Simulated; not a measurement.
## Magnetic state of GdCoC2 from several starts

Wanted: the moments of GdCoC2 and the energy of each order that was tried.

Calculated with an electronic-structure code; PBEsol with U = 6 eV on Gd f; plane-wave spin-polarised DFT, collinear, default PAW files, self-consistent single point.

Report form: the programs' logs are mostly left out.

### 1. Set-up

It takes space group Amm2 (No. 38, orthorhombic). Conventional cell: a = 3.643 Å, b = 4.484 Å, c = 6.004 Å, α = 90.00°, β = 90.00°, γ = 90.00°. Nearest to Gd lie 8 C at 2.66 to 2.68 Å and 6 Co at 2.94 to 2.97 Å. Nearest to Co lie 4 C at 1.93 to 1.97 Å and 6 Gd at 2.94 to 2.97 Å. Nearest to C lie 1 C at 1.37 Å and 2 Co at 1.93 to 1.97 Å and 4 Gd at 2.66 to 2.68 Å. Farther neighbours are not listed.

Structure file:

```cif
data_structure
_symmetry_space_group_name_H-M 'P 1'
_symmetry_Int_Tables_number 1
_cell_length_a 3.6430
_cell_length_b 3.7467
_cell_length_c 3.7467
_cell_angle_alpha 73.506
_cell_angle_beta 90.000
_cell_angle_gamma 90.000
_cell_volume 49.04
loop_
_atom_site_label
_atom_site_type_symbol
_atom_site_fract_x
_atom_site_fract_y
_atom_site_fract_z
_atom_site_occupancy
Gd1 Gd 0.00000 0.00388 0.00388 1
Co2 Co 0.50000 0.38828 0.38828 1
C3 C 0.50000 0.84969 0.54313 1
C4 C 0.50000 0.54313 0.84969 1
```

### 2. Run 1 (ferro ++)

A self-consistent run from these starting moments shows which magnetic state they lead to.

All moments start parallel, the simplest order.

File input.yaml:

```yaml
crystal:
  lattice:
    - [3.64299258, 0.0, 0.0]
    - [0.0, 2.241891455, 3.00195004]
    - [0.0, -2.241891455, 3.00195004]
  atoms:
    - { symbol: Gd, position: [0.0, 0.00388472, 0.00388472], spin: 7.0 }
    - { symbol: Co, position: [0.5, 0.38828412, 0.38828412], spin: 2.0 }
    - { symbol: C, position: [0.5, 0.84968538, 0.54313322] }
    - { symbol: C, position: [0.5, 0.54313322, 0.84968538] }
magnetization:
  spin_polarized: true
kpoints:
  mp_grid: { grid: [12, 12, 12] }
hamiltonian:
  xc: pbesol
  hubbard:
    sites: [{ species: Gd, l: f, u_eff: 6.0 }]
    projectors: ortho-atomic
scf:
  occupations: { method: fermi_dirac, width: 0.1 }
  lower_state_search: "off"
checkpoint:
  write: ground.run
  compress: false
  write_wavefunctions: false
  write_every: 100000
```

Run with:

```sh
$ dft run input.yaml --threads 4 --pin off --max-ram 8192MiB --backend cpu --events-out ev --progress --plain --runs-dir out
```

Wall time 13 s (4 threads of AMD EPYC 9R45, shared host); peak memory 1.2 GiB.

Site moment by atom:

| atom | site moment (μB) |
| --- | --- |
| Gd1 | 6.98 |
| Co2 | -0.10 |
| C3 | -0.01 |
| C4 | -0.01 |

The run ends ferromagnetic, with moments up to 6.98 μB; some typed moments fell under 0.15 μB.

### 3. Order 2, typed as ferri +−

Opposed moments come next; the k mesh has the same density, so that energies compare.

Changes to input.yaml since step 2:

```diff
@@ -7,3 +7,3 @@
     - { symbol: Gd, position: [0.0, 0.00388472, 0.00388472], spin: 7.0 }
-    - { symbol: Co, position: [0.5, 0.38828412, 0.38828412], spin: 2.0 }
+    - { symbol: Co, position: [0.5, 0.38828412, 0.38828412], spin: -2.0 }
     - { symbol: C, position: [0.5, 0.84968538, 0.54313322] }
@@ -27 +27,6 @@
   write_every: 100000
+output:
+  write_density: true
+  write_potential: true
+  elf: true
+  volumetric_format: npy
```

Wall time 16 s (4 threads); peak memory 1.2 GiB; 61 s of CPU time.

Site moment by atom:

| atom | site moment (μB) |
| --- | --- |
| Gd1 | 6.98 |
| Co2 | -0.10 |
| C3 | -0.01 |
| C4 | -0.01 |

The run ends ferromagnetic, with moments up to 6.98 μB; some typed moments fell under 0.15 μB.

Spin density in the bc plane of the conventional cell at fractional x = 0.500, with atoms of Co and C within 0.2 Å of it.

Ten even steps from '0' (-0.33 e/Å³) to '9' (0.01 e/Å³), each cell a mean:
```
99999987999999
99999830799999
99999964899999
99999998999999
99999999999999
99999999999999
99999999999999
99999999999999
99999999999999
79999999999998
07999999999983
48999999999996
89999999999999
99999999999999
99999999999999
99999999999999
99999999999999
99999999999999
```
Columns run along b (4.5 Å), rows up along c (6.0 Å), edges of the conventional cell, whose origin can differ from the input's. Atoms in or near the plane, at fractional coordinates: Co at (0.00, 0.39), Co at (0.50, 0.89), C at (0.65, 0.20), C at (0.15, 0.70), C at (0.35, 0.20), C at (0.85, 0.70).

Valence density in the bc plane of the conventional cell at fractional x = 0.500, with atoms of Co and C within 0.2 Å of it. It is the smooth field of the valence electrons, not physical close to the nuclei.

Ten steps, logarithmic in the rise over the least value, from '0' (0 e/Å³) to '9' (44 e/Å³), each cell a mean:
```
00001367521000
00002599731000
11112489631111
22222245322222
33332111112333
33332100013333
23321000012332
22211000001222
32110000000122
75210000000136
97310000000259
96311111111248
53222222222224
11123333333211
00133333333210
00123322332100
00012222221100
00001223211000
```
Columns run along b (4.5 Å), rows up along c (6.0 Å), edges of the conventional cell, whose origin can differ from the input's. Atoms in or near the plane, at fractional coordinates: Co at (0.00, 0.39), Co at (0.50, 0.89), C at (0.65, 0.20), C at (0.15, 0.70), C at (0.35, 0.20), C at (0.85, 0.70).

ELF in the bc plane of the conventional cell at fractional x = 0.500, with atoms of Co and C within 0.2 Å of it. It is the smooth field of the valence electrons, not physical close to the nuclei.

Ten even steps from '0' (0.05) to '9' (0.96), each cell a mean:
```
00221256412210
12321499721321
45652389623655
76674134227767
85267311158427
84058521377217
76578521378656
35776300157764
22344100024422
64122100022125
97213211232149
96236554565238
42277677667413
11584278526731
13772178405852
13786567657852
01577643577630
00244222234410
```
Columns run along b (4.5 Å), rows up along c (6.0 Å), edges of the conventional cell, whose origin can differ from the input's. Atoms in or near the plane, at fractional coordinates: Co at (0.00, 0.39), Co at (0.50, 0.89), C at (0.65, 0.20), C at (0.15, 0.70), C at (0.35, 0.20), C at (0.85, 0.70).

### 4. Run 3 (antiferro q=(0,0,1/2) +−+−)

Wavevectors q are in fractions of the reciprocal vectors of the first cell as typed.

This order needs a doubled cell of 8 atoms.

input.yaml, the sections that differ from step 3:

```yaml
crystal:
  lattice:
    - [3.64299258, 0.0, 0.0]
    - [0.0, 2.241891455, 3.00195004]
    - [0.0, -4.48378291, 6.00390008]
  atoms:
    - { symbol: Gd, position: [0.0, 0.00388472, 0.00194236], spin: 7.0 }
    - { symbol: Gd, position: [0.0, 0.00388472, 0.50194236], spin: -7.0 }
    - { symbol: Co, position: [0.5, 0.38828412, 0.19414206], spin: 2.0 }
    - { symbol: Co, position: [0.5, 0.38828412, 0.69414206], spin: -2.0 }
    - { symbol: C, position: [0.5, 0.84968538, 0.27156661] }
    - { symbol: C, position: [0.5, 0.84968538, 0.77156661] }
    - { symbol: C, position: [0.5, 0.54313322, 0.42484269] }
    - { symbol: C, position: [0.5, 0.54313322, 0.92484269] }
kpoints:
  mp_grid: { grid: [12, 12, 6] }
# magnetization, hamiltonian, scf, checkpoint: as in step 3
# output: removed
```

It took 21 s on 4 threads; peak memory 2.4 GiB; 82 s of CPU time.

Site moment by atom:

| atom | site moment (μB) |
| --- | --- |
| Gd1 | 6.97 |
| Gd2 | -6.97 |
| Co3 | -0.06 |
| Co4 | 0.06 |
| C5 | 0.00 |
| C6 | 0.00 |
| C7 | 0.01 |
| C8 | -0.01 |

The run ends antiferromagnetic, with moments up to 6.97 μB; some typed moments fell under 0.15 μB, 0.598 meV an atom above the first run in free energy.

### 5. Start 4: antiferro q=(1/2,1/2,1/2) +−+−

The cell is doubled to 8 atoms to hold this order.

This run holds the same structure in another cell (a 3.643 → 7.286 Å, b 3.747 → 5.226 Å, c 7.493 → 5.226 Å, α 73.5 → 50.8°, β 90.0 → 45.8°, γ 90.0 → 45.8°).

input.yaml, the sections that differ from step 4:

```yaml
crystal:
  lattice:
    - [7.28598516, 0.0, 0.0]
    - [3.64299258, 2.241891455, 3.00195004]
    - [3.64299258, -2.241891455, 3.00195004]
  atoms:
    - { symbol: Gd, position: [0.99611528, 0.00388472, 0.00388472], spin: 7.0 }
    - { symbol: Gd, position: [0.49611528, 0.00388472, 0.00388472], spin: -7.0 }
    - { symbol: Co, position: [0.86171588, 0.38828412, 0.38828412], spin: 2.0 }
    - { symbol: Co, position: [0.36171588, 0.38828412, 0.38828412], spin: -2.0 }
    - { symbol: C, position: [0.5535907, 0.84968538, 0.54313322] }
    - { symbol: C, position: [0.0535907, 0.84968538, 0.54313322] }
    - { symbol: C, position: [0.5535907, 0.54313322, 0.84968538] }
    - { symbol: C, position: [0.0535907, 0.54313322, 0.84968538] }
kpoints:
  mp_grid: { grid: [6, 12, 12] }
# magnetization, hamiltonian, scf, checkpoint: as in step 4
```

Elapsed: 23 s, on 4 threads; peak memory 2.3 GiB.

The run ends antiferromagnetic, with moments up to 6.97 μB; some typed moments fell under 0.15 μB, 0.964 meV an atom above the first run in free energy.

### 6. Order 5, typed as antiferro q=(0,1/2,1/2) +−+−

This order needs a doubled cell of 8 atoms.

This run holds the same structure in another cell (a 7.286 → 3.643 Å, b 5.226 → 7.493 Å, c 5.226 → 6.004 Å, α 50.8 → 36.8°, β 45.8 → 90.0°, γ 45.8 → 90.0°).

input.yaml, the sections that differ from step 5:

```yaml
crystal:
  lattice:
    - [3.64299258, 0.0, 0.0]
    - [0.0, 4.48378291, 6.00390008]
    - [0.0, 0.0, 6.00390008]
  atoms:
    - { symbol: Gd, position: [0.0, 0.0, 0.00388472], spin: 7.0 }
    - { symbol: Gd, position: [0.0, 0.5, 0.00388472], spin: -7.0 }
    - { symbol: Co, position: [0.5, 0.0, 0.38828412], spin: 2.0 }
    - { symbol: Co, position: [0.5, 0.5, 0.38828412], spin: -2.0 }
    - { symbol: C, position: [0.5, 0.15327608, 0.54313322] }
    - { symbol: C, position: [0.5, 0.65327608, 0.54313322] }
    - { symbol: C, position: [0.5, 0.84672392, 0.84968538] }
    - { symbol: C, position: [0.5, 0.34672392, 0.84968538] }
kpoints:
  mp_grid: { grid: [12, 6, 12] }
# magnetization, hamiltonian, scf, checkpoint: as in step 5
```

Run time: 16 s. Hardware: 4 threads; peak memory 1.8 GiB.

The run ends antiferromagnetic, with moments up to 6.97 μB; some typed moments fell under 0.15 μB, 0.536 meV an atom above the first run in free energy.

### 7. Ranking

Lowest of the starts tried; no proof of the ground state; magnetic atoms are those with over 0.25 μB in the lowest state with moments; «order kept» is no where a typed moment turned over or fell under 0.15 μB. Ranking, by row:

```csv
typed order,final state,order kept,energy over the lowest (meV an atom),energy (meV a magnetic atom),largest moment (μB),net moment (μB a cell),atoms
ferro ++,ferromagnetic,no,0,0,6.979,7.021,4
ferri +-,ferromagnetic,no,0,0,6.979,7.021,4
"antiferro q=(0,1/2,1/2) +-+-",antiferromagnetic,no,0.536,2.145,6.974,0,8
"antiferro q=(0,0,1/2) +-+-",antiferromagnetic,no,0.598,2.39,6.974,0,8
"antiferro q=(1/2,1/2,1/2) +-+-",antiferromagnetic,no,0.964,3.857,6.971,0,8
```

### 8. What came out

```json
{
 "lowest state found": "ferromagnetic (typed ferro ++)",
 "largest site moment in that state": "6.98 μB",
 "net moment a cell in that state": "7.02 μB",
 "next state": "antiferromagnetic, 2.14 meV a magnetic atom higher"
}
```

Of the runs that finished, the ferromagnetic state from the start «ferro ++» lies lowest, with moments up to 6.98 μB, 2.1 meV a magnetic atom below the next, an antiferromagnetic state.

To bear in mind: Only free energies at a smearing of 0.1 eV are compared; with states at the Fermi level the differences shift at zero width. Only 4 distinct end states were reached, which is no proof of the ground state: further patterns and wavevectors are not in the ranking. The cell is a computed entry of a database, at its computed volume; whether it is the phase that this substance takes at low temperature was not checked, so the results belong to this structure alone. The program's own search for lower states was off in the run that this rests on. The 4f shell is half filled, so it carries no orbital moment to first order.

[Logs and program files are shortened in this print: banners, set-up blocks, solver, clock and traceback lines can be left out without a mark of their own.]

[Logs are printed without paths, hosts, clocks, repeated set-up lines and the standing remarks that a program may print on its own settings, such as how far it seeks lower states.]

[Hosts, paths, dates, database ids (printed as entryN), source tags and the programs' standing remarks are cut or masked in the printed files.]

[Where a cell is said to come from a database of computed structures, the database is the Materials Project.]
